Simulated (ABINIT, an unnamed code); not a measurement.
# NaH (Fm-3m): G0W0 with ABINIT, start to end, part 3 of 3

Wanted: ground state, empty states, screening and self-energy for NaH (Fm-3m).

ABINIT 10.8.3.22 (patched build); PBE and many-body steps on it, plane waves. Known limits of the many-body steps: not at the basis limit; coarse k mesh.

So far. Step 4 (Empty states on the mesh, 4×4×4 mesh, 94 bands): On this mesh the gap is 3.829 eV. Step 5 (Screening, 4×4×4 mesh, 86 bands, screening to 217.7 eV): Local fields lower ε∞ by 10 %. On a Γ-centred mesh this coarse the value itself is usually too large, while a short band sum pulls it down.

## 6. Self-energy, 4×4×4 mesh, 86 bands, screening to 217.7 eV

The self-energy is evaluated for the states that the input lists, and the levels follow from it, in one-shot runs by the linearised quasiparticle equation.

This step: G0W0 on PBE, plane waves, norm-conserving pseudopotentials.

run.abi reads:

```
acell 3*1.0 Angstrom
rprim 
  -0.000000000000 2.386421665200 2.386421665200
  2.386421665200 -0.000000000000 2.386421665200
  2.386421665200 2.386421665200 -0.000000000000
ntypat 2
znucl 11 1
natom 2
typat 1 2
xred 
  0.000000000000 0.000000000000 0.000000000000
  0.500000000000 0.500000000000 0.500000000000
pp_dirpath "pseudos"
pseudos "Na.upf, H.upf"
ecut 38
ngkpt 4 4 4
nshiftk 1
shiftk 0 0 0
kptopt 1
chksymbreak 0
istwfk *1
occopt 1
irdwfk 1
optdriver 4
nband 86
gwcalctyp 0
ecutsigx 38
symsigma 1
nkptgw 3
kptgw 
  -0.2500000000 0.5000000000 0.2500000000
  0.5000000000 0.0000000000 0.0000000000
  0.0000000000 0.0000000000 0.0000000000
bdgw 
  4 7
  3 7
  2 9
ecuteps 8
irdscr 1
ppmodel 1
indata_prefix "in"
outdata_prefix "out"
tmpdata_prefix "tmp"
```

The run is started by

```sh
$ abinit run.abi > log
```

Numbers of over 12 decimals in the logs are rounded to 6 here.

Log:

```text
.Version 10.8.3.22 of ABINIT. v10.8.2 released Aug 2026.

 Symmetries : space group Fm -3 m (#225); Bravais cF (face-center cubic)
[... echo of the input left out ...]
== DATASET  1 ==================================================================
-   mpi_nproc: 1, omp_nthreads: -1 (-1 if OMP is not activated)

--- !DatasetInfo
iteration_state: {dtset: 1, }
dimensions: {natom: 2, nkpt: 8, mband: 86, nsppol: 1, nspinor: 1, nspden: 1, mpw: 2085, }
cutoff_energies: {ecut:  38.0, pawecutdg:  -1.0, }
electrons: {nelect:   1.00000000E+01, charge:   0.00000000E+00, occopt:   1.00000000E+00, tsmear:   1.00000000E-02, }

 SIGMA: Calculation of the GW corrections

 Based on a program developped by R.W. Godby, V. Olevano, G. Onida, and L. Reining.
 Incorporated in ABINIT by V. Olevano, G.-M. Rignanese, and M. Torrent.
.Using double precision arithmetic ; gwpc =  8

[... cell and pseudopotentials left out ...]
--------------------------------------------------------------------------------

 ==== K-mesh for the wavefunctions ====
 Number of points in the irreducible wedge :     8
[... list of points left out ...]
 Together with 48 symmetry operations and time-reversal symmetry
 yields    64 points in the full Brillouin Zone.

 ==== Q-mesh for screening function ====
 Number of points in the irreducible wedge :     8
[... list of points left out ...]
 Together with 48 symmetry operations and time-reversal symmetry
 yields    64 points in the full Brillouin Zone.

 vcoul_init : cutoff-mode = AUXILIARY_FUNCTION
 q-points for optical limit:   1
     1)      0.000010    0.000020    0.000030
 setmesh: FFT mesh size selected  =    36x   36x   36
          total number of points  =        46656

 Number of electrons calculated from density =   10.0000; Expected =   10.0000
 average of density, n =  0.054517
 r_s =    1.6360
 omega_plasma =   22.5228 [eV]

 === KS Band Gaps ===
  >>>> For spin  1
   Minimum direct gap =   4.7080 [eV], located at k-point      :   0.5000  0.0000  0.0000
   Fundamental gap    =   3.8291 [eV], Top of valence bands at :  -0.2500  0.5000  0.2500
                                       Bottom of conduction at :   0.5000  0.0000  0.0000
 SIGMA fundamental parameters:
 PLASMON POLE MODEL  1
 number of plane-waves for SigmaX                 2085
 number of plane-waves for SigmaC and W            181
 number of plane-waves for wavefunctions          2085
 number of bands                                    86
 number of independent spin polarizations            1
 number of spinorial components                      1
 number of k-points in IBZ                           8
 number of q-points in IBZ                           8
 number of symmetry operations                      48
 number of k-points in BZ                           64
 number of q-points in BZ                           64
 number of frequencies for dSigma/dE                 9
 frequency step for dSigma/dE [eV]                0.25
 number of omega for Sigma on real axis              0
 max omega for Sigma on real axis  [eV]           0.00
 zcut for avoiding poles [eV]                     0.10

 EPSILON^-1 parameters (SCR file):
 dimension of the eps^-1 matrix on file            181
 dimension of the eps^-1 matrix used               181
 number of plane-waves for wavefunctions          2085
 number of bands                                    86
 number of q-points in IBZ                           8
 number of frequencies                               2
 number of real frequencies                          1
 number of imag frequencies                          1

 matrix elements of self-energy operator (all in [eV])

 Perturbative Calculation

--- !SelfEnergy_ee
iteration_state: {dtset: 1, }
kpoint     : [  -0.250,    0.500,    0.250, ]
spin       : 1
KS_gap     :    6.132
QP_gap     :    8.509
Delta_QP_KS:    2.376
data: !SigmaeeData |
     Band     E0 <VxcDFT>   SigX SigC(E0)      Z dSigC/dE  Sig(E)    E-E0       E
        4 -22.617 -29.035 -40.946   5.943   0.870  -0.150 -34.225  -5.190 -27.807
        5  -0.504 -10.693 -14.267   1.465   0.763  -0.311 -12.303  -1.609  -2.113
        6   5.628  -7.523  -3.223  -3.367   0.822  -0.216  -6.756   0.767   6.395
        7   5.628  -7.523  -3.223  -3.367   0.822  -0.216  -6.756   0.767   6.395

--- !SelfEnergy_ee
iteration_state: {dtset: 1, }
kpoint     : [   0.500,    0.000,    0.000, ]
spin       : 1
KS_gap     :    4.708
QP_gap     :    7.006
Delta_QP_KS:    2.298
data: !SigmaeeData |
     Band     E0 <VxcDFT>   SigX SigC(E0)      Z dSigC/dE  Sig(E)    E-E0       E
        3 -22.592 -29.105 -41.016   5.948   0.856  -0.168 -34.209  -5.104 -27.696
        4 -22.592 -29.105 -41.016   5.948   0.856  -0.168 -34.209  -5.104 -27.696
        5  -1.383 -10.422 -14.338   1.743   0.759  -0.317 -12.072  -1.650  -3.033
        6   3.325  -7.310  -3.428  -3.102   0.831  -0.204  -6.662   0.648   3.973
        7  10.536  -8.696  -3.348  -4.449   0.712  -0.405  -8.056   0.640  11.176

--- !SelfEnergy_ee
iteration_state: {dtset: 1, }
kpoint     : [   0.000,    0.000,    0.000, ]
spin       : 1
KS_gap     :   14.468
QP_gap     :   16.978
Delta_QP_KS:    2.510
data: !SigmaeeData |
     Band     E0 <VxcDFT>   SigX SigC(E0)      Z dSigC/dE  Sig(E)    E-E0       E
        2 -22.579 -29.135 -41.051   5.966   0.863  -0.159 -34.268  -5.132 -27.712
        3 -22.579 -29.135 -41.051   5.966   0.863  -0.159 -34.268  -5.132 -27.712
        4 -22.579 -29.135 -41.051   5.966   0.863  -0.159 -34.268  -5.132 -27.712
        5  -4.222  -8.941 -13.920   2.628   0.727  -0.375 -10.651  -1.710  -5.932
        6  10.246 -10.810  -5.034  -4.692   0.738  -0.356 -10.010   0.800  11.046
        7  15.444  -6.474  -1.257  -4.481   0.705  -0.418  -5.955   0.519  15.963
        8  15.444  -6.474  -1.257  -4.481   0.705  -0.418  -5.955   0.519  15.963
        9  15.444  -6.474  -1.257  -4.481   0.705  -0.418  -5.955   0.519  15.963

== END DATASET(S) ==============================================================
================================================================================

 -outvars: echo values of variables after computation  --------
           etotal      0.0000000000E+00
            nband          86
             nkpt           8
          spgroup         225
 [... the other variables as echoed above ...]

 Calculation completed.
```

Numbers from this step:

```yaml
g0w0_gap_on_the_points_computed: 6.086 eV
starting_gap_on_the_mesh: 3.829 eV
k_of_the_valence_top: -0.25, 0.5, 0.25
k_of_the_conduction_bottom: 0.5, 0, 0
z_at_the_valence_top: 0.763
z_at_the_conduction_bottom: 0.831
least_direct_g0w0_gap_on_the_computed_points: 7.006 eV
```

The gap on the mesh goes from 3.83 eV to 6.09 eV, a correction of +2.26 eV.

Limits: finite bands, cutoff and mesh; coarse k mesh. v1 is the top filled band, c1 the lowest empty one. The levels before and after the correction (eV, zero at the valence-band top of each column):

|  | conduction bottom | valence top |
| --- | --- | --- |
| Kohn-Sham | 3.83 | 0.00 |
| G0W0 | 6.09 | 0.00 |

|  | level | energy (eV) |
| --- | --- | --- |
| Kohn-Sham | (-0.25 0.5 0.25) v2 | -22.113 |
| Kohn-Sham | (-0.25 0.5 0.25) v1 | 0.000 |
| Kohn-Sham | (-0.25 0.5 0.25) c1-c2 | 6.132 |
| Kohn-Sham | (0.5 0 0) v3-v2 | -22.087 |
| Kohn-Sham | (0.5 0 0) v1 | -0.879 |
| Kohn-Sham | (0.5 0 0) c1 | 3.829 |
| Kohn-Sham | (0.5 0 0) c2 | 11.040 |
| G0W0 | (-0.25 0.5 0.25) v2 | -25.694 |
| G0W0 | (-0.25 0.5 0.25) v1 | 0.000 |
| G0W0 | (-0.25 0.5 0.25) c1-c2 | 8.508 |
| G0W0 | (0.5 0 0) v3-v2 | -25.583 |
| G0W0 | (0.5 0 0) v1 | -0.920 |
| G0W0 | (0.5 0 0) c1 | 6.086 |
| G0W0 | (0.5 0 0) c2 | 13.289 |

## 8. Results

- PBE gap: 3.83 eV, indirect
- G0W0 gap on the mesh: 6.09 eV
- GW settings: 4×4×4 mesh, 86 bands, screening to 217.7 eV, Godby-Needs plasmon pole
- known limits: not at the basis limit; coarse k mesh

G0W0 moves the gap on the mesh from 3.83 eV to 6.09 eV (+2.26 eV), with Z of 0.76 and 0.83 at the edges. Local fields lower the RPA ε∞ on this mesh from 3.20 to 2.89; a Γ-centred mesh this coarse tends to raise both, most where the direct gap is narrow, while a short band sum lowers them. Only 3 of the mesh's irreducible points were corrected, so a valley elsewhere could overtake. Bands and cutoff are finite, so the gap is not at the basis limit. The miss can reach some tenths of an eV and take either sign; the mesh is an error of its own. In the G0W0 run levels were corrected at 3 k points alone, so a gap called «on the mesh» is the least over those, and an edge elsewhere would be missed. The 4×4×4 mesh is coarse for this cell, which bears on the long-range parts of exchange and screening.

[Paths, hosts, dates, memory and timing lines, banners, echoed tables and standing remarks are left out of the program output.]

[Logs are printed without paths, hosts, clocks, repeated set-up lines and the standing remarks that a program may print on its own settings, such as how far it seeks lower states.]

[Runs of the session that timed out or met a known fault of the program may be left out.]

[Hosts, paths, dates, database ids (printed as entryN), source tags and the programs' standing remarks are cut or masked in the printed files.]

[G0W0 gaps are taken among the corrected bands and points alone; a level outside them can change the order at an edge.]

[Where the unnamed code stands beside ABINIT at settings called matched, ABINIT's density can come from a denser mesh and the files from another edition; pairs whose starting gaps differed by over 0.03 eV were left out, so agreement reads better than it is.]
